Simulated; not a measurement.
# Collinear magnetic orders of Nd2O3, part 2 of 2

Wanted: the moments of Nd2O3 and the energy of each order that was tried.

Plane-wave spin-polarised DFT; first run at PBE with U = 6 eV on Nd f; each input names its own settings.

So far. Step 8 (Start 7: antiferro +−): The run ends antiferromagnetic, with moments up to 2.87 μB. Step 9 (Start 8: ferro ++): The run ends ferromagnetic, with moments up to 2.87 μB.

In doubt: a part-filled 4f shell, where there is one, can sit in one of many states (step 10), so energies may not be the lowest and differences between runs may mislead; derivatives with an open 4f shell can jump between states (in some of the runs), which bears on exchange couplings and what follows from them.

### 10. Run 9 (antiferro q=(0,0,1/2) +−+−)

An open shell under U can end in several orbital states, so this order is run again from the occupation matrices of the lowest run so far.

Contents of input.yaml:

```yaml
crystal:
  lattice:
    - [3.8471623259, 0.0, 0.0]
    - [-1.923581163, 3.3317403067, 0.0]
    - [0.0, 0.0, 12.04083086]
  atoms:
    - { symbol: Nd, position: [0.66666667, 0.33333333, 0.37606997], spin: 3.0 }
    - { symbol: Nd, position: [0.66666667, 0.33333333, 0.87606997], spin: -3.0 }
    - { symbol: Nd, position: [0.33333333, 0.66666667, 0.12393003], spin: 3.0 }
    - { symbol: Nd, position: [0.33333333, 0.66666667, 0.62393003], spin: -3.0 }
    - { symbol: O, position: [0.66666667, 0.33333333, 0.17741858] }
    - { symbol: O, position: [0.66666667, 0.33333333, 0.67741858] }
    - { symbol: O, position: [0.33333333, 0.66666667, 0.32258142] }
    - { symbol: O, position: [0.33333333, 0.66666667, 0.82258142] }
    - { symbol: O, position: [0.0, 0.0, 0.0] }
    - { symbol: O, position: [0.0, 0.0, 0.5] }
magnetization:
  spin_polarized: true
kpoints:
  mp_grid: { grid: [8, 8, 3] }
hamiltonian:
  xc: pbe
  hubbard:
    occupation_matrices:
      a0_more:
        matrix:
          - [0.1234, 0.0, 0.0, 0.0, 0.0, -0.291, 0.0627]
          - [0.0, 0.6924, 0.0, -0.4516, 0.0095, 0.0, 0.0]
          - [0.0, 0.0, 0.6924, 0.0095, 0.4516, 0.0, 0.0]
          - [0.0, -0.4516, 0.0095, 0.315, 0.0, 0.0, 0.0]
          - [0.0, 0.0095, 0.4516, 0.0, 0.315, 0.0, 0.0]
          - [-0.291, 0.0, 0.0, 0.0, 0.0, 0.8374, -0.2106]
          - [0.0627, 0.0, 0.0, 0.0, 0.0, -0.2106, 0.0772]
      a0_less:
        matrix:
          - [0.0163, 0.0, 0.0, 0.0, 0.0, 0.0002, -0.0088]
          - [0.0, 0.0098, 0.0, 0.0005, 0.0007, 0.0, 0.0]
          - [0.0, 0.0, 0.0098, 0.0007, -0.0005, 0.0, 0.0]
          - [0.0, 0.0005, 0.0007, 0.0113, 0.0, 0.0, 0.0]
          - [0.0, 0.0007, -0.0005, 0.0, 0.0113, 0.0, 0.0]
          - [0.0002, 0.0, 0.0, 0.0, 0.0, 0.0103, 0.0002]
          - [-0.0088, 0.0, 0.0, 0.0, 0.0, 0.0002, 0.0181]
      a1_more:
        matrix:
          - [0.1234, 0.0, 0.0, 0.0, 0.0, 0.291, 0.0627]
          - [0.0, 0.6924, 0.0, 0.4516, 0.0095, 0.0, 0.0]
          - [0.0, 0.0, 0.6924, 0.0095, -0.4516, 0.0, 0.0]
          - [0.0, 0.4516, 0.0095, 0.315, 0.0, 0.0, 0.0]
          - [0.0, 0.0095, -0.4516, 0.0, 0.315, 0.0, 0.0]
          - [0.291, 0.0, 0.0, 0.0, 0.0, 0.8374, 0.2106]
          - [0.0627, 0.0, 0.0, 0.0, 0.0, 0.2106, 0.0772]
      a1_less:
        matrix:
          - [0.0163, 0.0, 0.0, 0.0, 0.0, -0.0002, -0.0088]
          - [0.0, 0.0098, 0.0, -0.0005, 0.0007, 0.0, 0.0]
          - [0.0, 0.0, 0.0098, 0.0007, 0.0005, 0.0, 0.0]
          - [0.0, -0.0005, 0.0007, 0.0113, 0.0, 0.0, 0.0]
          - [0.0, 0.0007, 0.0005, 0.0, 0.0113, 0.0, 0.0]
          - [-0.0002, 0.0, 0.0, 0.0, 0.0, 0.0103, -0.0002]
          - [-0.0088, 0.0, 0.0, 0.0, 0.0, -0.0002, 0.0181]
    sites:
      - { site: 0, l: f, u_eff: 6.0, starting_ns: [{ spin: up, occupation_matrix: a0_more }, { spin: down, occupation_matrix: a0_less }] }
      - { site: 1, l: f, u_eff: 6.0, starting_ns: [{ spin: up, occupation_matrix: a0_less }, { spin: down, occupation_matrix: a0_more }] }
      - { site: 2, l: f, u_eff: 6.0, starting_ns: [{ spin: up, occupation_matrix: a1_more }, { spin: down, occupation_matrix: a1_less }] }
      - { site: 3, l: f, u_eff: 6.0, starting_ns: [{ spin: up, occupation_matrix: a1_less }, { spin: down, occupation_matrix: a1_more }] }
scf:
  occupations: { method: fermi_dirac, width: 0.1 }
  lower_state_search: "off"
checkpoint:
  write: ground.run
  compress: false
  write_wavefunctions: false
  write_every: 100000
```

Run with:

```sh
$ dft run input.yaml --threads 4 --pin off --max-ram 8192MiB --backend cpu --events-out ev --progress --plain --runs-dir out
```

Run time: 45 s. Hardware: 4 threads of Arm Neoverse V1, shared host; peak memory 0.91 GiB; 3 min of CPU time.

The run ends antiferromagnetic, with moments up to 2.87 μB, 0.204 meV an atom above the first run in free energy.

It ends on the same state as the earlier run of this order.

### 11. Energies of the orders

Lowest of the starts tried; no proof of the ground state. Ranking, by row:

```tsv
typed order	final state	order kept	energy over the lowest (meV an atom)	energy (meV a magnetic atom)	largest moment (μB)	net moment (μB a cell)	atoms
antiferro q=(0,0,1/2) +--+	antiferromagnetic	yes	0	0	2.867	0	10
antiferro +-	antiferromagnetic	yes	0.208	0.52	2.867	0	5
ferro ++	ferromagnetic	yes	0.226	0.566	2.867	6	5
antiferro q=(0,1/2,0) +-+-	antiferromagnetic	yes	0.307	0.768	2.867	0	10
antiferro q=(0,1/2,0) +--+	antiferromagnetic	yes	0.368	0.921	2.866	0	10
antiferro q=(0,0,1/2) +-+-	antiferromagnetic	yes	0.431	1.077	2.866	0	10
```

### 12. Check by the couplings

Couplings from a run on the lowest state (constrained moments), the nearest shells, then any above a tenth of the largest J:

```tsv
pair	distance (Å)	mean J (meV)	range within the shell (meV)
Nd–Nd	3.72	0.124	0
Nd–Nd	3.76	-0.113	0
Nd–Nd	3.85	0.0652	0
Nd–Nd	5.35	-0.0122	0
Nd–Nd	5.38	-0.00250	0
Nd–Nd	6.02	-5.5e-5	0
Nd–Nd	6.59	2.6e-4	0
Nd–Nd	6.61	6.9e-4	0
```

With E = −Σ J e·e over ordered pairs, summed pair by pair out to 9.39 Å, the orders cost (meV a magnetic atom):

```tsv
typed order	self-consistent	from the couplings
antiferro q=(0,0,1/2) +--+	0.0	0.0
antiferro +-	0.5	0.7
ferro ++	0.6	0.7
antiferro q=(0,1/2,0) +-+-	0.8	1.1
antiferro q=(0,1/2,0) +--+	0.9	1.3
antiferro q=(0,0,1/2) +-+-	1.1	1.4
```

### 13. Summary of results

```json
{"lowest state found": "antiferromagnetic (typed antiferro q=(0,0,1/2) +−−+)", "largest site moment in that state": "2.87 μB", "net moment a cell in that state": "0 μB", "next state": "antiferromagnetic, 0.520 meV a magnetic atom higher"}
```

Of the runs that finished, the antiferromagnetic state from the start «antiferro q=(0,0,1/2) +−−+» lies lowest, with moments up to 2.87 μB, 0.52 meV a magnetic atom below the next, another antiferromagnetic state. The two lowest states lie so close that the mesh, the functional or spin–orbit coupling could swap them. The moments on Nd change by no more than 1 % between the orders, so they keep their size. The couplings rank the orders as the self-consistent runs do; the largest miss is 0.375 meV, on an order at 0.768 meV.

Caveats: Only 6 distinct end states were reached, which is no proof of the ground state: further patterns and wavevectors are not in the ranking. Computed site moments are spin alone, inside a sphere; measured ones hold the orbital part as well. The cell is a computed entry of a database, at its computed volume; whether it is the phase that this substance takes at low temperature was not checked, so the results belong to this structure alone. The program's own search for lower states was off in the run that this rests on. Open f shells have many stationary orbital fillings and no spin–orbit coupling acts here, so the state need not be the lowest and spin-only moments miss the orbital part.

Comparison with the measured values:

| quantity | measured | PBE with U = 6 eV on Nd f |
| --- | --- | --- |
| moment (Nd) (μB) | 1.87 | 2.87 (+53.3 %) |

Measured values from arxiv:2008.02298 (2020).

How well it matches: The moment is off by +53.3 %. No cell relaxation is part of this session.

[Logs and program files are shortened in this print: banners, set-up blocks, solver, clock and traceback lines can be left out without a mark of their own.]

[Logs are printed without paths, hosts, clocks, repeated set-up lines and the standing remarks that a program may print on its own settings, such as how far it seeks lower states.]

[Hosts, paths, dates, database ids (printed as entryN), source tags and the programs' standing remarks are cut or masked in the printed files.]

[Where a cell is said to come from a database of computed structures, the database is the Materials Project.]
